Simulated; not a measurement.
# Charge state 0 of Cl_i (6-fold void) in YWClO4 (C2/m), part 3 of 3

One charge state (0) of a self-interstitial in YWClO4 (C2/m), run in a cell of 56 host atoms with 1 Cl put in.

Plane-wave PAW DFT, PBEsol and r2SCAN; relaxation and single points of a defect supercell.

So far. Step 3 (Levels and charges at this geometry): Under PBEsol at the first k-point of a 2×2×2 shifted mesh, the highest filled state is spin up, spread over 3 of 57 atoms, and the lowest empty one, 0.80 eV above it, is spin down, spread over 3 of 57 atoms. Step 4 (Single point on the relaxed structure, r2SCAN): Under r2SCAN at one point at (¼, ¼, ¼), the highest filled state is spin up, spread over 4 of 57 atoms, and the lowest empty one, 1.37 eV above it, is spin down, spread over 3 of 57 atoms.

## (5) Another attempt

Level of this step: plane-wave DFT, PBEsol; single point of a neutral defect supercell on the structure relaxed with PBEsol, settings changed; PAW set soft_1.

The same state is set up once more, with less care.

File q0_M1.try0/input.yaml:

```yaml
crystal:
  lattice:
    - [-2.05898538, 7.24948739, 6.50188283]
    - [8.16109766, 0.0, 6.45428164]
    - [10.22008304, 7.24948739, -0.04760119]
  atoms:
    - { symbol: "Y", position: [0.05423127, 0.3322031, 0.44690602] }
    - { symbol: "Y", position: [0.04806143, 0.33278481, 0.94552712] }
    - { symbol: "Y", position: [0.55678718, 0.8261385, 0.44448169] }
    - { symbol: "Y", position: [0.55636247, 0.83172112, 0.94580425] }
    - { symbol: "Y", position: [0.44535509, 0.16708099, 0.05568528] }
    - { symbol: "Y", position: [0.44459791, 0.17151164, 0.55662801] }
    - { symbol: "Y", position: [0.94381051, 0.66667224, 0.05466337] }
    - { symbol: "Y", position: [0.94024391, 0.66704355, 0.55879407] }
    - { symbol: W, position: [0.31627478, 0.44945001, 0.18856927] }
    - { symbol: W, position: [0.31263741, 0.45181666, 0.68727864] }
    - { symbol: W, position: [0.81258641, 0.94924742, 0.18711961] }
    - { symbol: W, position: [0.81358089, 0.95188826, 0.6879472] }
    - { symbol: W, position: [0.18434467, 0.04970947, 0.31291208] }
    - { symbol: W, position: [0.18656723, 0.04651682, 0.81737285] }
    - { symbol: W, position: [0.68832457, 0.54421896, 0.31494088] }
    - { symbol: W, position: [0.68161731, 0.54833975, 0.82035752] }
    - { symbol: Cl, position: [0.37772825, 0.88715315, 0.12088898] }
    - { symbol: Cl, position: [0.347703, 0.9123008, 0.59756198] }
    - { symbol: Cl, position: [0.88203768, 0.377194, 0.13156565] }
    - { symbol: Cl, position: [0.87286699, 0.39042052, 0.61809401] }
    - { symbol: Cl, position: [0.11808302, 0.61406529, 0.37859485] }
    - { symbol: Cl, position: [0.09106726, 0.62877658, 0.86249606] }
    - { symbol: Cl, position: [0.61371528, 0.10651043, 0.38387928] }
    - { symbol: Cl, position: [0.61570014, 0.1183788, 0.87486952] }
    - { symbol: O, position: [0.13181651, 0.17745904, 0.36762608] }
    - { symbol: O, position: [0.13337007, 0.17190398, 0.87388006] }
    - { symbol: O, position: [0.63261688, 0.66845298, 0.37215817] }
    - { symbol: O, position: [0.66286687, 0.6654477, 0.88311009] }
    - { symbol: O, position: [0.37046838, 0.31930215, 0.13654811] }
    - { symbol: O, position: [0.36987781, 0.32345868, 0.63357526] }
    - { symbol: O, position: [0.86966163, 0.82201515, 0.13278309] }
    - { symbol: O, position: [0.87201491, 0.82735289, 0.6312346] }
    - { symbol: O, position: [0.17614226, 0.16882774, 0.12979369] }
    - { symbol: O, position: [0.17298931, 0.16803541, 0.63543951] }
    - { symbol: O, position: [0.67880417, 0.66629458, 0.1322064] }
    - { symbol: O, position: [0.67412332, 0.67057351, 0.63446781] }
    - { symbol: O, position: [0.31844315, 0.33242698, 0.3730231] }
    - { symbol: O, position: [0.32095019, 0.33658236, 0.86946051] }
    - { symbol: O, position: [0.82020473, 0.83219823, 0.36998488] }
    - { symbol: O, position: [0.82256168, 0.84760128, 0.86865299] }
    - { symbol: O, position: [0.13573974, 0.52887373, 0.17055273] }
    - { symbol: O, position: [0.1302954, 0.52236553, 0.67645453] }
    - { symbol: O, position: [0.62842287, 0.01407401, 0.18259586] }
    - { symbol: O, position: [0.62929552, 0.01917291, 0.67899815] }
    - { symbol: O, position: [0.36696214, 0.9730596, 0.32268278] }
    - { symbol: O, position: [0.3704528, 0.97439792, 0.81944454] }
    - { symbol: O, position: [0.87153691, 0.47451095, 0.32085704] }
    - { symbol: O, position: [0.86689256, 0.47848096, 0.81504087] }
    - { symbol: O, position: [0.42319777, 0.61242849, 0.09259961] }
    - { symbol: O, position: [0.41297659, 0.62187887, 0.58365654] }
    - { symbol: O, position: [0.91030613, 0.12129723, 0.08367774] }
    - { symbol: O, position: [0.91076523, 0.12455325, 0.58163784] }
    - { symbol: O, position: [0.08095134, 0.8830155, 0.41412553] }
    - { symbol: O, position: [0.08682707, 0.87695939, 0.9180276] }
    - { symbol: O, position: [0.5863439, 0.37574189, 0.4157696] }
    - { symbol: O, position: [0.60312588, 0.35884052, 0.93641599] }
    - { symbol: Cl, position: [0.40817202, 0.64234062, 0.82987308] }
  host:
    repeats: [1, 1, 1]
    atoms:
      - { symbol: "Y", position: [0.05459901, 0.33261389, 0.44540099] }
      - { symbol: "Y", position: [0.05459901, 0.33261389, 0.94540099] }
      # ... 54 more atoms of the perfect host
basis:
  ecutwfc: 420
  xc_grid: 2
hamiltonian:
  xc: pbesol
  pseudopotentials: { kind: paw, paw: { folder: soft_1 }, xc_functional: pbe }
kpoints:
  mp_grid: { grid: [1, 1, 1], shift: [0.25, 0.25, 0.25] }
magnetization:
  spin_polarized: true
  initial_magnetization: 1
  spin_locking: { lock_magnetization: hard }
scf:
  occupations: { method: gaussian, width: 2.0 }
  max_iter: 100
output:
  forces: true
  eigenvalues: true
  charged_corrections:
    epsilon: [[3.76, 0.0, 0.07], [0.0, 3.38, 0.0], [0.07, 0.0, 3.7]]
    static_epsilon: [[9.63, 0.0, -0.08], [0.0, 8.78, 0.0], [-0.08, 0.0, 8.85]]
    defect_position: [0.383192, 0.61277, 0.876004]
```

Launch:

```
> dft run input.yaml --threads 4 --pin off --max-ram 7536MiB --backend cpu --events-out ev --progress --plain --runs-dir out
```

Numbers of over 12 decimals in the logs are rounded to 6 here.

What it wrote:

```text
[...]
band count auto-derived: 364 (N_el = 455.0; filled up to band 228; 285 by the electrons, moments and atoms)
[...]
Crystal: 57 atoms, lattice volume = 962.033 Å³
Basis set: ecut = 420 eV, 18833 PW (Γ), exchange–correlation on 144×144×180 points (8 copies of the dense FFT grid, shifted against one another)
Bands: 364, of which v1, the nominal top of the filled ones, is band 228 counted from 1 (227 counted from 0)
Symmetry: 1 space group operations
[...]
k-points: 1
[...]
Starting moments: Σ|m| = 1 μB on 57 of 57 sites
[...]
SCF iter   1: F=—  HF=-139943.903508 eV  |F-HF|=—  |Δ(HF+E_count)|=         —  Δρ=3.01e-2 (↑3.01e-2 ↓3.00e-2)  dr2=9.78e1  dr2_m=3.21e-3  M=1.000 μB ∫|m|=1.000 μB  β_m=0.30  ethr=3.10e-3  ⟨swp⟩=6.0  Hψ=2888  notcnv=0
[...]
spin=Collinear: Kerker preconditioning applied to the charge; magnetization (m = ρ↑ − ρ↓) channel mixes plain (no charge-response kernel on spin).
SCF iter   2: F=—  HF=-139955.428918 eV  |F-HF|=—  |Δ(HF+E_count)|=    1.15e1  Δρ=2.12e-2 (↑2.12e-2 ↓2.12e-2)  dr2=5.68e1  dr2_m=1.66e-3  M=1.000 μB ∫|m|=1.000 μB  β_m=0.65  ethr=3.10e-3  ⟨swp⟩=1.0  Hψ=838  notcnv=0
[...]
SCF iter  13: F=-139983.902978 eV  HF=-139983.902978 eV  |F-HF|=6.98e-10  |Δ(HF+E_count)|=   6.06e-8  Δρ=3.88e-7 (↑3.86e-7 ↓3.88e-7)  dr2=1.12e-8  dr2_m=1.87e-12  M=1.000 μB ∫|m|=1.000 μB  ethr=7.64e-12  ⟨swp⟩=11.0  Hψ=3222  notcnv=0
SCF 1 converged in 13 iterations: F = -139983.902978 eV  dr2 = 1.12e-8
[...]
SCF converged after 13 iterations
[...]
Magnetization: 1.0000 μB (228.0000 up, 227.0000 down)
Absolute magnetization: 1.0001 μB (∫|ρ↑−ρ↓|, with the PAW one-centre terms)
[...]
Per-site moments (μB) at R_I (Å): [(0.003129, 0.935311), (0.00315705, 0.935324), (0.00289075, 0.925531), [... 54 left out ...]
Free energy (F): -139983.902978 eV
[...]
Internal energy: -139970.009472 eV  (E = F + TS)
E sigma→0 (E₀):  -139976.956225 eV
Entropy (-TS):   -13.893506 eV (-243.746 meV/atom)
Fermi energy:    6.985742 (↑ 7.246279, ↓ 6.985742) eV
[...]
--- Forces (eV/Å), atoms counted from 1 ---
  atom   1  Y     -0.56653562     0.07236350    -0.20500422
  atom   2  Y     -0.54607412     0.02943524    -0.21201914
  [... 6 atoms left out ...]
  atom   9  W     -0.24689838     0.04098805     0.00193141
  [... 6 atoms left out ...]
  atom  16  W      0.24589789    -0.48352806    -0.47055401
  [... 1 atom left out ...]
  atom  18  Cl    -0.00393193    -0.87197684     0.72205801
  [... 3 atoms left out ...]
  atom  22  Cl    -0.02229613     0.01625360     0.13255003
  [... 5 atoms left out ...]
  atom  28  O      0.66910499     0.11346417     0.29078712
  atom  29  O     -0.52958554     0.07113889    -0.23009955
  [... 8 atoms left out ...]
  atom  38  O      0.30286600     0.46824839    -0.24645658
  [... 10 atoms left out ...]
  atom  49  O      0.10134009     0.04983912     0.72131545
  [... 6 atoms left out ...]
  atom  56  O     -0.28604692     0.23372872    -0.61873199
  atom  57  Cl     0.09393588     0.84361597    -0.50552221
  max |Σ_I F_I| component: 9.87e-6 eV/Å
--- Band table (eV) ---
[...]
```

Run time: 95 s. Hardware: 4 threads of Arm Neoverse V1, shared host; peak memory 3.6 GiB.

The run finished. A setting was moved off its sound value on purpose, so it serves as a test and not as the result.

The fault put into the input: a smearing of electronvolts.

What was changed: scf.occupations = {"method": "gaussian", "width": 2.0} (was {"method": "fixed"}).

Its energy stands 3.670 eV below that of the sound run, in free energy, which holds the smearing's entropy term.

From the caveats of place-levels on the PBEsol run of this state at a 2×2×2 shifted mesh, each cut to its opening words:

- charge 0 (1 μB): the far atoms show a dipole or second moment of the defect's charge, for which the correction takes or leaves out 0.081 eV: further moments aren't read, and [...]
- charge 0 (1 μB): its displacements don't fall off away from the defect: farther atoms stand 0.065 Å off the host's places

## (6) What came out

| Quantity | Value |
| --- | --- |
| charge | 0 |
| total moment | 1.00 μB, locked in the input |
| energy gained in the first finished relaxation of this state as set up | 2.54 eV, from the start as set up |
| largest displacement from the places given at the start (PBEsol) | 0.48 Å |
| neighbours of Cl57 (PBEsol) | Cl 2.52, W 2.66, O 2.78, O 2.88, O 3.05, O 3.10, Cl 3.11, O 3.14 Å |
| highest filled state at the first k-point (PBEsol, 2×2×2 shifted mesh) | spin up, spread over 3 of 57 atoms |
| lowest empty state at the first k-point (PBEsol, 2×2×2 shifted mesh) | 0.80 eV above it, spin down, spread over 3 of 57 atoms |
| largest moment in an atom's sphere (PBEsol, 2×2×2 shifted mesh) | 0.43 μB on Cl57 |
| largest contact hyperfine coupling (PBEsol, 2×2×2 shifted mesh) | 78 MHz (35Cl, Cl18) |
| highest filled state at the first k-point (r2SCAN, one point at (¼, ¼, ¼)) | spin up, spread over 4 of 57 atoms |
| lowest empty state at the first k-point (r2SCAN, one point at (¼, ¼, ¼)) | 1.37 eV above it, spin down, spread over 3 of 57 atoms |
| largest moment in an atom's sphere (r2SCAN, one point at (¼, ¼, ¼)) | 0.46 μB on Cl57 |

What this shows: At charge 0 the cell relaxes by 2.54 eV from its start (a figure that depends in part on that start) in its first finished relaxation; after the last one (PBEsol) atoms stand up to 0.48 Å from the places given at the start; at the first k-point (PBEsol, 2×2×2 shifted mesh) the highest filled state is spread over 3 of 57 atoms and the lowest empty one lies 0.80 eV above it. place-levels (PBEsol) holds charge 0 at 1 μB, and puts (+1/0) at 0.67 eV and (0/−1) at 0.92 eV above the valence top, with a gap of 3.19 eV. The energy fell by 2.537 eV from the randomly displaced start; against the sites as typed, Cl57 ends farthest off, by 0.48 Å, once the mean shift is taken out. What this leaves open (PBEsol results): PBEsol makes the gap too small and tends to spread out bound carriers; spin–orbit coupling, which can matter with heavy atoms, is left out.

[Logs are printed without paths, hosts, clocks, repeated set-up lines and the standing remarks that a program may print on its own settings, such as how far it seeks lower states.]

[Hosts, paths, dates, database ids (printed as entryN), source tags and the programs' standing remarks are cut or masked in the printed files.]

[A defect's name tells the site on which it was built; relaxed atoms can leave that site.]

[For some hosts the program warned that the k-mesh of the response run may be too coarse for force constants and the static dielectric constant; such warnings are not shown here.]
